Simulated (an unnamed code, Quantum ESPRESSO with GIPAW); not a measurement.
# Assigning the 35Cl lines of AlCl3

The values are calculated: DFT, PBEsol, plane-wave PAW (pslibrary 1.0.0 recipes), scalar-relativistic, GIPAW shieldings (Quantum ESPRESSO with GIPAW, a patched development version); field gradients by the unnamed code. Shieldings are without the macroscopic shape term, which is common to all sites.

```xyz
8
Lattice="2.9570 -5.1170 0.0000 2.9570 5.1170 0.0000 -1.9253 0.0000 5.8388" Properties=species:S:1:pos:R:3 pbc="T T T"
Cl    3.1509    0.0000    4.5080
Cl    0.8378    0.0000    1.3307
Cl   -0.0233   -1.8265    4.5183
Cl    4.0120   -1.8265    1.3205
Cl    4.0120    1.8265    1.3205
Cl   -0.0233    1.8265    4.5183
Al    2.9570    3.4124    0.0000
Al    2.9570   -3.4124    0.0000
```

The cell is an entry of the Crystallography Open Database. The coordinates shown are those after relaxation (atoms relaxed).

The Cl sites:

```csv
site,atom no.,atoms in cell,site symmetry,surroundings,bonds (Å)
Cl(1),1,2,m,bound to Al2,2.319
Cl(2),3,4,1,bound to Al2,2.318
```

The lines to be assigned:

```csv
line,σ_iso (ppm),relative area,span (ppm),skew,|C_Q| (MHz),η_Q
A,592.2,1,261.7,-0.40,23.02,0.60
B,589.1,2,261.2,-0.45,22.94,0.62
```

Simulated spectrum: 35Cl static powder, 9.4 T (39.3 MHz), central transition to second order, lines broadened by 1386 ppm; the axis counts ppm from the isotropic position of the most shielded site, as −Δσ; rigid lattice, with dipolar and J couplings and satellite transitions left out.

offset (ppm), intensity and a bar:
```
    31566       0.00 
    28901       0.00 
    26235       0.00 
    23570       0.08 ##
    21110       0.27 ########
    18445       0.30 #########
    15780       0.33 ##########
    13319       0.37 ###########
    10654       0.52 ################
     8809       1.00 ##############################
     7989       0.88 ##########################
     5529       0.60 ##################
     2864       0.58 ##################
      198       0.62 ###################
    -2467       0.62 ###################
    -4927       0.63 ###################
    -7592       0.68 ####################
   -10257       0.85 #########################
   -11077       0.90 ###########################
   -12717       0.73 ######################
   -15383       0.60 ##################
   -18048       0.53 ################
   -20508       0.49 ###############
   -23173       0.45 ##############
   -25838       0.42 #############
   -28504       0.40 ############
   -30964       0.38 ###########
   -33629       0.36 ###########
   -36294       0.35 ##########
   -38754       0.33 ##########
   -41420       0.32 ##########
   -44085       0.30 #########
   -46545       0.06 ##
   -49210       0.00 
   -51875       0.00 
   -54336       0.00
```

Most prominent maxima (ppm: height): 8809: 1.00, -11077: 0.90.

Assign each line to a crystallographic site.

By the calculation: A is Cl(1) (bound to Al2); B is Cl(2) (bound to Al2). The areas settle A and B, whose multiplicities are unique.

Wall times in the study that this comes from, which may hold more runs than are used here (PBEsol, AlCl3, 8 atoms), on shared hosts:

| program | run | k-mesh | cutoff | hardware | wall time |
| --- | --- | --- | --- | --- | --- |
| unnamed code | SCF and fields at the nuclei | 4×4×3 | 420 eV | 4 threads of Arm Neoverse V1 | 1.2 s |

Each time is that of one step. Some steps read the files of earlier runs, which need not all be listed here.

[Banner, clock, file and message-heading lines were taken out of the pw.x and gipaw.x logs.]

[Logs are printed without paths, hosts, clocks, repeated set-up lines and the standing remarks that a program may print on its own settings, such as how far it seeks lower states.]

[Hosts, paths, dates, database ids (printed as entryN), source tags and the programs' standing remarks are cut or masked in the printed files.]

[This study's Quantum ESPRESSO runs used a patched development version (8.0dev).]
